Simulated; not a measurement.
# AlN (P6_3mc): Na_Al, q = −2, part 2 of 2

Aim: the structure, spin and electronic states of Na_Al in AlN (P6_3mc) with charge −2. The model is a cell of 72 host atoms with 1 Al taken out and 1 Na put in.

Plane-wave PAW DFT, r2SCAN; relaxation and single points of a defect supercell at fixed charge in a uniform background.

So far: The structure; Geometry, r2SCAN.

### Step 2. Geometry, r2SCAN (continued)

Level of this step: plane-wave PAW DFT, r2SCAN; relaxation of all atoms of a defect supercell at fixed charge in a uniform background; PAW set soft_1.

Step by step:

```
step  energy less that of the first step (eV)  largest force component (eV/Å)
   1                                   0.0000                          6.4420
   2                                  -3.4271                          3.2458
   3                                  -4.8966                          0.3937
   4                                  -4.9407                          0.1268
   5                                  -4.9446                          0.0302
   6                                  -4.9447                          0.0240
   7                                  -4.9448                          0.0106
```

The atoms that moved most (Å, from the sites as typed, ahead of the random displacement, the mean shift of all atoms taken out):

| atom | dx | dy | dz | length |
| --- | --- | --- | --- | --- |
| N40 | 0.002 | -0.001 | 0.307 | 0.307 |
| N11 | -0.200 | -0.115 | -0.094 | 0.249 |
| N43 | -0.001 | 0.231 | -0.094 | 0.249 |
| N35 | 0.191 | -0.110 | -0.093 | 0.240 |
| Al38 | 0.000 | 0.000 | -0.058 | 0.058 |
| N15 | -0.039 | -0.019 | 0.036 | 0.057 |
| N47 | -0.003 | 0.043 | 0.036 | 0.057 |
| N39 | 0.034 | -0.019 | 0.035 | 0.053 |

The largest force component ends at 0.0106 eV/Å, within the tolerance of 0.02 eV/Å. The energy fell by 4.94 eV, counted from the randomly displaced start.

Neighbours of Na34 at the end:

```csv
atom,distance (Å)
N35,2.136
N11,2.142
N43,2.142
N40,2.187
Al13,3.071
Al45,3.071
Al37,3.073
Al41,3.085
Al9,3.085
Al33,3.088
Al10,3.096
Al42,3.096
Al2,3.098
Al66,3.098
Al26,3.099
Al58,3.099
```

### Step 3. Single point on the relaxed structure

Defect states can disperse in a cell of this size, so the energy is taken again at a 2×2×2 shifted mesh, on the relaxed structure. This run also reports how far each state near the gap is spread.

The sampling is now a 2×2×2 shifted mesh.

Contents of qm2.point/input.yaml:

```yaml
crystal:
  checkpoint: "../qm2.relax.run"
  host: checkpoint
total_charge: -2
basis:
  ecutwfc: 500
  xc_grid: 2
hamiltonian:
  xc: r2scan
  pseudopotentials: { kind: paw, paw: { folder: soft_1 } }
kpoints:
  mp_grid: { grid: [2, 2, 2], shift: [0.5, 0.5, 0.5] }
scf:
  occupations: { method: fermi_dirac, width: 0.01 }
  max_iter: 60
output:
  forces: true
  eigenvalues: true
  charged_corrections:
    epsilon: [4.49, 4.49, 4.72]
    static_epsilon: [8.15, 8.15, 9.65]
    defect_position: [0.444444, 0.555556, 0.499602]
  eigenstates: { localisation: true }
  populations: true
checkpoint:
  read: "../qm2.relax.run"
  write: "../qm2.point.run"
  compress: false
  write_wavefunctions: false
  write_every: 100000
```

Launch:

```bash
$ dft run input.yaml --threads 4 --pin off --max-ram 15073MiB --backend cpu --events-out ev --progress --plain --runs-dir out
```

Numbers of over 12 decimals in the logs are rounded to 6 here.

Log:

```text
[...]
crystal.checkpoint: the structure is that of <dir>, a `relax` run, at its step 7: its result, under r2scan at a charge of -2 e; 72 atoms read, 0 with a starting moment; crystal.structure_sha256 for this input is
[...]
Crystal: 72 atoms, lattice volume = 748.907 Å³
Basis set: ecut = 500 eV, 18913 PW (Γ), exchange–correlation on 144×144×150 points (8 copies of the dense FFT grid, shifted against one another)
Bands: 220, of which v1, the nominal top of the filled ones, is band 148 counted from 1 (147 counted from 0)
Symmetry: 1 space group operations
[...]
k-points: 4 of 8 (time reversal used)
[...]
SCF iter   6: F=-34350.825137 eV  HF=-34350.825137 eV  |F-HF|=1.21e-8  |Δ(HF+E_count)|=   1.87e-7  Δρ=2.69e-6  dr2=3.81e-8  dr2_τ=4.33e-9  ethr=3.38e-11  ⟨swp⟩=7.8  Hψ=3628  notcnv=0
SCF 1 converged in 6 iterations: F = -34350.825137 eV  dr2 = 3.81e-8
[...]
SCF converged after 6 iterations
Free energy (F): -34350.825137 eV
[...]
Internal energy: -34350.825137 eV  (E = F + TS)
E sigma→0 (E₀):  -34350.825137 eV
Fermi energy:    10.111180 eV
[...]
--- Forces (eV/Å), atoms counted from 1 ---
  atom   1  Al     0.02231200    -0.01875424    -0.03019535
  atom   2  Al    -0.02713184     0.01316322    -0.01872107
  [... 6 atoms left out ...]
  atom   9  Al     0.01895255    -0.03013518    -0.01674191
  [... 1 atom left out ...]
  atom  11  N      0.01525361    -0.00496533    -0.00519986
  [... 21 atoms left out ...]
  atom  33  Al     0.02973620    -0.01805105    -0.01524169
  atom  34  Na    -0.02343073     0.01376213    -0.01954843
  atom  35  N      0.08926366    -0.05180167     0.01508144
  [... 1 atom left out ...]
  atom  37  Al     0.02947162    -0.01622659    -0.02142648
  [... 2 atoms left out ...]
  atom  40  N     -0.05308478     0.03241302     0.08585471
  atom  41  Al     0.03455739    -0.00168575    -0.01881821
  [... 1 atom left out ...]
  atom  43  N      0.01430319    -0.01077275    -0.00293894
  [... 1 atom left out ...]
  atom  45  Al     0.02433841    -0.02742584    -0.01625770
  [... 27 atoms left out ...]
  max |Σ_I F_I| component: 8.38e-3 eV/Å
[...]
F Makov-Payne    = n/a  (the rows are of the electrons' constant alone; dft place-levels tells what screens the charge)
[...]
--- Band table (eV) ---
[...]
[... further k-points left out ...]
--- Löwdin populations: 72 sites ---
  site symbol       q [e]
     0     Al      1.8816
     1     Al      1.8958
  [... 6 atoms left out ...]
     8     Al      1.8980
  [... 1 atom left out ...]
    10      N      6.1717
  [... 21 atoms left out ...]
    32     Al      1.8980
    33     Na      8.2005
    34      N      6.1714
  [... 1 atom left out ...]
    36     Al      1.8941
  [... 2 atoms left out ...]
    39      N      6.1584
    40     Al      1.8980
  [... 1 atom left out ...]
    42      N      6.1717
  [... 1 atom left out ...]
    44     Al      1.8943
  [... 27 atoms left out ...]
  spilling = 0.008505 (of n_electrons = 296.000000)
```

Elapsed: 78 s, on 4 threads of Arm Neoverse V1, shared host; peak memory 4 GiB.

In the SCF lines HF is the Harris–Foulkes energy and dr2 the Hartree energy of the density residual, in eV; the loop may stop once dr2 is under the threshold and the program's other checks hold. Hψ counts applications of the Hamiltonian.

Under r2SCAN at a 2×2×2 shifted mesh the largest force component on this structure is 0.09 eV/Å.

From eigenstates.tsv, first k-point; energies on the run's zero. The participation number counts the atoms that a state is spread over, of 72; bands count from 0.

```csv
spin,band,energy (eV),occupation,participation,largest share on,share
both,142,6.552,2.00,22.3,N43,0.12
both,143,6.598,2.00,31.1,N11,0.10
both,144,6.904,2.00,13.5,N40,0.14
both,145,7.285,2.00,8.0,N11,0.23
both,146,7.604,2.00,7.6,N40,0.26
both,147,7.775,2.00,5.5,N35,0.36
both,148,12.772,0.00,63.6,Al22,0.03
both,149,12.844,0.00,63.7,Al53,0.03
both,150,12.961,0.00,65.2,N23,0.02
both,151,13.025,0.00,61.2,Al22,0.03
both,152,13.125,0.00,60.9,Al29,0.03
```

Under r2SCAN at the first k-point of a 2×2×2 shifted mesh, the highest filled state is spread over 6 of 72 atoms, and the lowest empty one, 5.00 eV above it, is spread over 64 of 72 atoms.

Löwdin populations of the atoms near the centre, and their excess over far atoms of the same element, which can also hold differences between inequivalent host sites (the log counts sites from 0):

```
atom  distance from the centre (Å)  electrons  excess
Na34                          0.02      8.201       -
 N35                          2.13      6.171   0.087
 N43                          2.13      6.172   0.088
 N11                          2.14      6.172   0.088
 N40                          2.21      6.158   0.074
Al41                          3.07      1.898   0.020
Al33                          3.07      1.898   0.020
 Al9                          3.07      1.898   0.020
```

From the caveats of place-levels on the r2SCAN run of this state at a 2×2×2 shifted mesh, each cut to its opening words:

- charge −2: it parts from the run at its places by a charge that spreads by about 1.6 Å along one vector (1.4 Å or more is wide), by its potential at epsilon [4.49, 4.49, [...]

### Step 4. Results

```json
{"charge": "−2", "total moment": "none, the run has no spin polarisation", "energy gained in the first finished relaxation of this state as set up": "4.94 eV, from the randomly displaced start", "largest displacement from the ideal sites": "0.31 Å", "neighbours of Na34": "N 2.14, N 2.14, N 2.14, N 2.19, Al 3.07, Al 3.07, Al 3.07, Al 3.09, Al 3.09, Al 3.09, Al 3.10, Al 3.10, Al 3.10, Al 3.10 Å", "move of Na34 off its site": "0.02 Å", "highest filled state at the first k-point": "spread over 6 of 72 atoms", "lowest empty state at the first k-point": "5.00 eV above it, spread over 64 of 72 atoms"}
```

At charge −2 the cell relaxes by 4.94 eV from its start (a figure that depends in part on that start) in its first finished relaxation; after the last one (r2SCAN) atoms stand up to 0.31 Å from the ideal sites; at the first k-point the highest filled state is spread over 6 of 72 atoms and the lowest empty one lies 5.00 eV above it. place-levels (r2SCAN) holds charge −2 at 0 μB, and puts (−1/−2) at 1.62 eV above the valence top, with a gap of 4.88 eV. The energy fell by 4.945 eV from the randomly displaced start; against the sites as typed, N40 ends farthest off, by 0.31 Å, once the mean shift is taken out. Against a neutral run at the same places, place-levels reads the difference in charge as wide (1.61 Å where it is widest against the cell, wide from 1.40 Å); the carrier so read can be that of either run. Limits: r2SCAN makes the gap too small and tends to spread out bound carriers.

[Logs are printed without paths, hosts, clocks, repeated set-up lines and the standing remarks that a program may print on its own settings, such as how far it seeks lower states.]

[Hosts, paths, dates, database ids (printed as entryN), source tags and the programs' standing remarks are cut or masked in the printed files.]

[A defect's name tells the site on which it was built; relaxed atoms can leave that site.]

[For some hosts the program warned that the k-mesh of the response run may be too coarse for force constants and the static dielectric constant; such warnings are not shown here.]
